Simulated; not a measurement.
# The PbSe/SnTe superlattice along [001]: levels across the interface, part 2 of 2

Aim: core levels and layer-resolved states across the PbSe/SnTe superlattice along [001]. Spin–orbit coupling is left out of the bands throughout.

DFT, LDA, plane-wave PAW, default files, scalar-relativistic.

So far: The starting structure; Bands by layer.

## Step 2: Bands by layer (continued)

Sums over each group's atoms; left-over states aren't shared out by site. Site centres, by row:

| group | element | shell | occupied states | centre of occupied part (eV) | centre up to the window's top (eV) |
| --- | --- | --- | --- | --- | --- |
| PbSe middle | Pb | 6s | 1.945 | -7.642 | -7.418 |
| PbSe middle | Pb | 6p | 1.644 | -4.442 | 0.09033 |
| PbSe middle | Pb | 5d | 9.997 | -17 | -17 |
| PbSe middle | Se | 4s | 1.833 | -12.16 | -11.12 |
| PbSe middle | Se | 4p | 4.519 | -2.991 | -2.034 |
| SnTe middle | Sn | 5s | 1.881 | -6.103 | -5.724 |
| SnTe middle | Sn | 5p | 2.012 | -4.037 | -0.4682 |
| SnTe middle | Sn | 4d | 9.998 | -21.35 | -21.35 |
| SnTe middle | Te | 5s | 1.798 | -10.39 | -9.294 |
| SnTe middle | Te | 5p | 4.262 | -2.888 | -1.893 |
| other atoms | Pb | 6s | 5.836 | -7.626 | -7.403 |
| other atoms | Pb | 6p | 5.009 | -4.384 | 0.07178 |
| other atoms | Pb | 5d | 29.99 | -16.98 | -16.98 |
| other atoms | Se | 4s | 5.508 | -12.15 | -11.12 |
| other atoms | Se | 4p | 13.54 | -2.981 | -1.995 |
| other atoms | Sn | 5s | 5.643 | -6.121 | -5.735 |
| other atoms | Sn | 5p | 5.95 | -4.104 | -0.4473 |
| other atoms | Sn | 4d | 29.99 | -21.39 | -21.39 |
| other atoms | Te | 5s | 5.385 | -10.42 | -9.304 |
| other atoms | Te | 5p | 12.82 | -2.911 | -1.935 |

Recipe: projected DOS times atomic cross section and asymmetry factor (linear light, 30° from the polarisation), occupied states only, Fermi edge at 77 K, a Lorentzian width of 0.05 eV growing by 0.08 eV per eV of binding energy, and a resolution of 0.1 eV. Curves are cut 10 eV under the photon energy, above any shell that the free atom's threshold puts out of reach, or at the lower edge of the window: 11.2 eV at 21.2 eV, 23.3 eV at 150 eV, 23.3 eV at 1486.7 eV, 23.3 eV at 5950 eV and 23.3 eV at 9251.7 eV. Matrix elements of the solid and inelastic losses aren't modelled, nor non-dipole terms, which matter above 3 keV.

How the area divides among the shells (%):

| shell | 21.2 eV | 150 eV | 1486.7 eV | 5950 eV | 9251.7 eV |
| --- | --- | --- | --- | --- | --- |
| Pb 6s | 2.3 | 1.8 | 1.3 | 3.9 | 6.1 |
| Pb 6p | 8.0 | 0.5 | 0.6 | 1.7 | 2.3 |
| Pb 5d | 0.0 | 57.2 | 41.7 | 55.7 | 52.5 |
| Se 4s | 0.0 | 8.5 | 2.8 | 5.4 | 7.0 |
| Se 4p | 50.2 | 8.0 | 4.0 | 2.9 | 2.5 |
| Sn 5s | 0.0 | 4.3 | 1.7 | 3.8 | 5.3 |
| Sn 5p | 6.6 | 1.1 | 1.0 | 1.3 | 1.4 |
| Sn 4d | 0.0 | 9.3 | 41.3 | 15.2 | 10.1 |
| Te 5s | 0.1 | 5.5 | 2.2 | 5.0 | 7.1 |
| Te 5p | 32.8 | 3.7 | 3.6 | 5.1 | 5.5 |

Regions along c: PbSe middle from 1.5 to 4.5 Å, SnTe middle from 13.6 to 16.6 Å.

States with weight above 0.08 nearest the zero at M of the zone, within the window kept, -7.8 to 4.1 eV (levels that the program groups as degenerate share a row):

| E (eV) | weight, total | weight, PbSe middle | weight, SnTe middle |
| --- | --- | --- | --- |
| -3.16 | 2.00 | 0.37 | 0.14 |
| -2.38 | 1.00 | 0.24 | 0.12 |
| -2.38 | 1.00 | 0.05 | 0.04 |
| -2.32 | 1.00 | 0.09 | 0.15 |
| -2.32 | 1.00 | 0.12 | 0.15 |
| -0.58 | 1.00 | 0.15 | 0.24 |
| -0.57 | 1.00 | 0.03 | 0.07 |
| 1.43 | 1.00 | 0.19 | 0.19 |
| 1.44 | 1.00 | 0.05 | 0.04 |
| 2.86 | 2.00 | 0.06 | 0.43 |

States with weight above 0.08 nearest the zero at Γ of the zone, within the window kept, -7.8 to 4.1 eV (levels that the program groups as degenerate share a row):

```csv
E (eV),"weight, total","weight, PbSe middle","weight, SnTe middle"
-2.17,1.00,0.21,0.05
-2.12,2.00,0.56,0.25
-2.07,2.00,0.05,0.10
-1.76,2.00,0.08,0.46
-1.72,1.00,0.14,0.07
-1.52,1.00,0.14,0.10
-0.93,1.00,0.03,0.13
-0.92,1.00,0.09,0.24
2.00,1.00,0.20,0.06
2.13,1.00,0.05,0.13
```

The largest force component on a free atom is 0.008 eV/Å, so the atoms are at rest for these settings too.

## Step 3: An end member: PbSe

System of this step: PbSe. It takes space group I4/mmm (No. 139, tetragonal). Conventional cell: a = 4.456 Å, b = 4.456 Å, c = 5.999 Å, α = 90.00°, β = 90.00°, γ = 90.00°. Pb has 6 Se at 3.00 to 3.15 Å nearest. Nearest to Se lie 6 Pb at 3.00 to 3.15 Å. Farther neighbours and most contacts between anions are not listed.

The pure end member fixes one end of the scale.

Contents of input.yaml:

```yaml
crystal:
  lattice:
    - [4.455974803, 0.0, 0.0]
    - [0.0, 4.455974803, 0.0]
    - [0.0, 0.0, 5.9989350033]
  atoms:
    - { symbol: Pb, position: [0.0, 0.0, 0.0] }
    - { symbol: Se, position: [0.5, 0.5, 0.0] }
    - { symbol: Pb, position: [0.5, 0.5, 0.5] }
    - { symbol: Se, position: [0.0, 0.0, 0.5] }
kpoints:
  mp_grid: { grid: [8, 8, 6] }
scf:
  occupations: { method: fermi_dirac, width: 0.02 }
  n_extra_bands: 8
hamiltonian:
  xc: lda
  pseudopotentials: { kind: paw }
output:
  forces: true
  stress: true
  write_potential: true
  volumetric_format: []
  dos:
    projected: true
    de: 0.05
    e_range: [-30, 12]
    nscf_kmesh: { grid: [10, 10, 8] }
```

Run with:

```bash
dft run input.yaml --threads 3 --pin off --max-ram 8192MiB --backend cpu --events-out ev --progress --plain --runs-dir out
```

Wall time 18 s (3 threads of Intel Xeon at 2.80GHz (Skylake/Cascade Lake), shared host); peak memory 0.54 GiB.

This step gave:

```
free energy                                    : -33973.1380 eV
Fermi energy                                   : 8.202 eV
symmetry operations                            : 32
pressure                                       : -3.454 GPa
gap on the k-mesh                              : 0.2300 eV
share of occupied states in no projected shell : 0.0024 of the occupied states in the window
```

Simulated valence spectra by photon energy, shown to 13 eV, since a deeper line would dwarf them at some energies; the 100 % can be that line's tail at the edge; this run's widths, added to any smearing of the DOS itself: Gaussian 0.35 eV, Lorentzian 0.05 eV plus 0.08 an eV of depth. Intensity against binding energy, zero at the valence-band maximum; values in % of the maximum within 13 eV:

```csv
binding energy (eV),21.2 eV,150 eV,1486.7 eV,5414.7 eV
-1.0,1.17,2.00,2.93,2.28
-0.5,1.83,2.60,3.64,2.77
0.0,4.79,5.07,6.52,4.73
0.5,43.8,37.0,43.1,29.4
1.0,76.5,62.2,71.4,46.1
1.5,93.1,72.8,83.0,50.7
2.0,96.2,73.6,84.6,53.4
2.5,87.4,65.7,76.3,50.2
3.0,73.0,54.2,63.9,43.7
3.5,48.5,36.2,43.6,31.3
4.0,30.2,23.2,28.6,21.4
4.5,13.7,12.0,15.6,12.2
5.0,4.31,6.14,8.63,7.28
5.5,2.40,5.41,7.88,7.10
6.0,2.05,6.12,8.89,8.55
6.5,2.58,8.78,12.2,12.9
7.0,4.79,15.6,20.6,23.9
7.5,10.4,28.5,37.5,46.5
8.0,17.6,40.2,54.2,68.5
8.5,13.3,29.8,41.2,50.0
9.0,4.84,15.7,22.4,24.2
9.5,2.03,12.5,17.9,17.4
10.0,1.14,13.3,18.7,17.3
10.5,0.756,16.7,22.4,20.5
11.0,0.549,24.5,30.2,28.0
11.5,-,44.3,48.6,46.8
12.0,-,85.5,85.7,85.4
12.5,-,95.8,97.7,97.0
```

From the valence-band maximum. The planar mean, electrostatic potential by z:

z (Å), planar mean, electrostatic potential (eV) and a bar from the least value:
```
     0.00      -8.12 
     0.27      -7.70 #
     0.53      -5.90 ######
     0.80      -1.98 #################
     1.07       1.61 ##########################
     1.33       2.85 ##############################
     1.73       2.66 #############################
     2.00       0.98 ########################
     2.27      -3.11 #############
     2.53      -6.54 ####
     2.80      -7.90 #
     3.07      -8.10 
     3.33      -7.42 ##
     3.60      -5.11 ########
     3.87      -0.86 ####################
     4.13       2.07 ###########################
     4.53       3.03 ##############################
     4.80       2.41 ############################
     5.07       0.14 ######################
     5.33      -4.17 ###########
     5.60      -7.04 ###
     5.87      -8.03
```

The spectra weight each projected shell by its atomic cross section (Dirac–Hartree–Slater) and angular factor, for unpolarised light with the analyser at 90° from the beam. Broadening, on top of any smearing of the DOS itself: a Gaussian of 0.35 eV and a Lorentzian of 0.05 eV plus 0.08 times the binding energy (full widths), Fermi edge at 20 K. Curves are cut 10 eV under the photon energy, above any shell that the free atom's threshold puts out of reach, or at the lower edge of the window: 11.1 eV at 21.2 eV, 18.3 eV at 150 eV, 18.3 eV at 1486.7 eV and 18.3 eV at 5414.7 eV. Dipole terms alone, which is rough above 3 keV; no background, satellites or final-state effects.

Share of each shell in the spectrum's area (%), by photon energy:

```csv
shell,21.2 eV,150 eV,1486.7 eV,5414.7 eV
Pb 6s,4.4,2.6,2.4,4.9
Pb 6p,12.7,1.0,1.1,2.2
Pb 5d,0.0,73.7,83.6,81.7
Se 4s,0.0,10.8,5.2,6.8
Se 4p,83.0,12.0,7.7,4.5
```

Cross sections used, in Mb an electron:

```
shell  21.2 eV  150 eV  1486.7 eV  5414.7 eV
Pb 6s     0.31   0.010     4.9e-4     5.5e-5
Pb 6p     0.99  0.0060     2.8e-4     3.0e-5
Pb 5d        -   0.051     0.0037     2.0e-4
Se 4s        -   0.040     0.0011     8.1e-5
Se 4p      2.0   0.021     6.9e-4     2.4e-5
```

## Step 4: An end member: SnTe

System of this step: SnTe. It takes space group I4/mmm (No. 139, tetragonal). Conventional cell: a = 4.456 Å, b = 4.456 Å, c = 6.060 Å, α = 90.00°, β = 90.00°, γ = 90.00°. Sn has 6 Te at 3.03 to 3.15 Å nearest. Te has 6 Sn at 3.03 to 3.15 Å nearest. Farther neighbours and most contacts between anions are not listed.

input.yaml, the sections that differ from step 3:

```yaml
crystal:
  lattice:
    - [4.455974803, 0.0, 0.0]
    - [0.0, 4.455974803, 0.0]
    - [0.0, 0.0, 6.060293839]
  atoms:
    - { symbol: Sn, position: [0.0, 0.0, 0.0] }
    - { symbol: Te, position: [0.5, 0.5, 0.0] }
    - { symbol: Sn, position: [0.5, 0.5, 0.5] }
    - { symbol: Te, position: [0.0, 0.0, 0.5] }
# kpoints, scf, hamiltonian, output: as in step 3
```

Elapsed: 18 s, on 3 threads; peak memory 0.54 GiB; 46 s of CPU time.

This step gave:

```
free energy                                    : -25414.4954 eV
Fermi energy                                   : 9.970 eV
pressure                                       : 0.6085 GPa
gap on the k-mesh                              : 0.3142 eV
share of occupied states in no projected shell : 0.0032 of the occupied states in the window
```

The DOS has structure finer than the step of the table below, so its rows give means over 1 eV, whole bins alone (the curve runs from -23.2 to 3.25 eV). Peaks (eV: height): total -21.7: 200; Te 5p -7.7: 0.895, -2.2: 2.44, -1.0: 1.64; Sn 5p -11.6: 0.792, -3.8: 1.14, 0.9: 2.63; Sn 5s -7.7: 2.21, -1.0: 0.529; Te 5s -11.4: 4.99.

Table of DOS by E, zero at the valence-band maximum; means over each step; values in states/eV/cell:

```csv
E (eV),total,Te 5p,Sn 5p,Sn 5s,Te 5s,Sn 4d
-22,20.0,0.0189,0.00168,9.8e-5,0.00751,20.0
-21,0,0,0,0,0,0
-20,0,0,0,0,0,0
-19,0,0,0,0,0,0
-18,0,0,0,0,0,0
-17,0,0,0,0,0,0
-16,0,0,0,0,0,0
-15,0,0,0,0,0,0
-14,0,0,0,0,0,0
-13,0.302,0.00648,0.0297,0.0714,0.194,0
-12,2.31,0.0390,0.395,0.198,1.67,0.00295
-11,1.39,0.00450,0.171,0.0347,1.18,0.00464
-10,0,0,0,0,0,0
-9,0.00185,7.0e-4,6.7e-6,0.00113,8.2e-6,0
-8,2.00,0.592,0.0364,1.29,0.0742,0.00117
-7,1.62,0.373,0.0382,1.03,0.178,8.7e-4
-6,0.359,0.0914,0.0260,0.172,0.0689,0
-5,1.16,0.597,0.459,0.0719,0.0242,7.7e-4
-4,2.48,1.45,0.900,0.0760,0.0324,0.00249
-3,3.12,2.00,0.934,0.121,0.0481,0.00416
-2,2.83,1.94,0.615,0.202,0.0453,0.00478
-1,2.15,1.23,0.428,0.409,0.0435,0.00288
0,0.431,0.150,0.179,0.0629,0.0263,3.3e-4
1,2.57,0.308,1.94,0.0410,0.191,7.4e-4
2,2.54,0.591,1.50,0.0728,0.106,0.00109
```

From the valence-band maximum. The planar mean, electrostatic potential by z:

```csv
z (Å),"planar mean, electrostatic potential (eV)"
0.00,-1.32
0.27,-2.78
0.54,-4.47
0.81,-2.87
1.08,0.472
1.35,2.00
1.75,1.77
2.02,-0.251
2.29,-3.60
2.56,-4.27
2.83,-2.21
3.10,-1.43
3.37,-3.36
3.64,-4.43
3.91,-2.01
4.17,1.04
4.58,2.22
4.85,1.46
5.12,-1.10
5.39,-4.13
5.66,-3.88
5.93,-1.74
```

Recipe: projected DOS times atomic cross section and asymmetry factor (unpolarised light, 54.7° from the beam), occupied states only, Fermi edge at 77 K, a Lorentzian width of 0.1 eV growing by 0.05 eV per eV of binding energy, and a resolution of 0.2 eV. Curves are cut 10 eV under the photon energy, above any shell that the free atom's threshold puts out of reach, or at the lower edge of the window: 11.2 eV at 21.2 eV, 23.2 eV at 150 eV, 23.2 eV at 1486.7 eV, 23.2 eV at 2150 eV and 23.2 eV at 8047.8 eV. Matrix elements of the solid and inelastic losses aren't modelled, nor non-dipole terms, which matter above 3 keV.

Share of each shell in the spectrum's area (%), by photon energy:

```
shell  21.2 eV  150 eV  1486.7 eV  2150 eV  8047.8 eV
Sn 5s      0.2     7.4        2.7      3.7       12.9
Sn 5p     16.2     3.1        1.8      2.3        4.7
Sn 4d      0.0    69.0       85.6     81.0       48.0
Te 5s      0.1     9.4        3.6      4.8       17.1
Te 5p     83.5    11.0        6.3      8.1       17.4
```

Cross sections used, in Mb an electron:

| shell | 21.2 eV | 150 eV | 1486.7 eV | 2150 eV | 8047.8 eV |
| --- | --- | --- | --- | --- | --- |
| Sn 5s | 0.0091 | 0.020 | 6.1e-4 | 3.2e-4 | 2.4e-5 |
| Sn 5p | 0.64 | 0.0077 | 3.7e-4 | 1.8e-4 | 7.9e-6 |
| Sn 4d | - | 0.036 | 0.0037 | 0.0013 | 1.7e-5 |
| Te 5s | 0.034 | 0.027 | 8.4e-4 | 4.3e-4 | 3.3e-5 |
| Te 5p | 1.4 | 0.013 | 6.2e-4 | 3.1e-4 | 1.4e-5 |

## Step 5: Summary of results

**Reading.** No offset is given: the route used here needs clear gaps, and this functional, which underestimates gaps, leaves none in the superlattice. A full set of core levels wasn't obtained in this session. At 21.2 eV the valence spectrum has its highest listed peaks within 10.8 eV at 0.6 eV (Te 5p), 1.7 eV (Se 4p), 2.3 eV (Se 4p) and 2.8 eV (Se 4p). At 1486.7 eV the valence spectrum has its highest listed peaks within 13 eV at 1.6 eV (mixed, Se 4p leading), 2.3 eV (mixed, Se 4p leading), 2.8 eV (mixed, Se 4p leading), 11.2 eV (Te 5s) and 12.7 eV (Se 4s), and the deeper Pb 5d line at 17.0 eV is higher still (without the spin–orbit splitting that a measurement shows). The shell named is the one with most of the intensity, cross sections included, not always the one with most states there. The k-mesh shows a small opening between filled and empty bands, but along the path they come within 0.05 eV of each other or close in steeply between the sampled points, which is below what this mesh and smearing resolve, so no gap is quoted; energies count from the top of the filled bands on the mesh, a little under the Fermi level. Semilocal functionals put filled localised shells such as Pb 5d too near the top of the filled states. Spin–orbit coupling is left out, which matters for the heavy atoms here.

[Logs are printed without paths, hosts, clocks, repeated set-up lines and the standing remarks that a program may print on its own settings, such as how far it seeks lower states.]

[Hosts, paths, dates, database ids (printed as entryN), source tags and the programs' standing remarks are cut or masked in the printed files.]

[Maps of the electrostatic potential energy from the program leave out the sawtooth potential of an applied field or a dipole correction, so their vacuum need not be flat; work functions include it.]
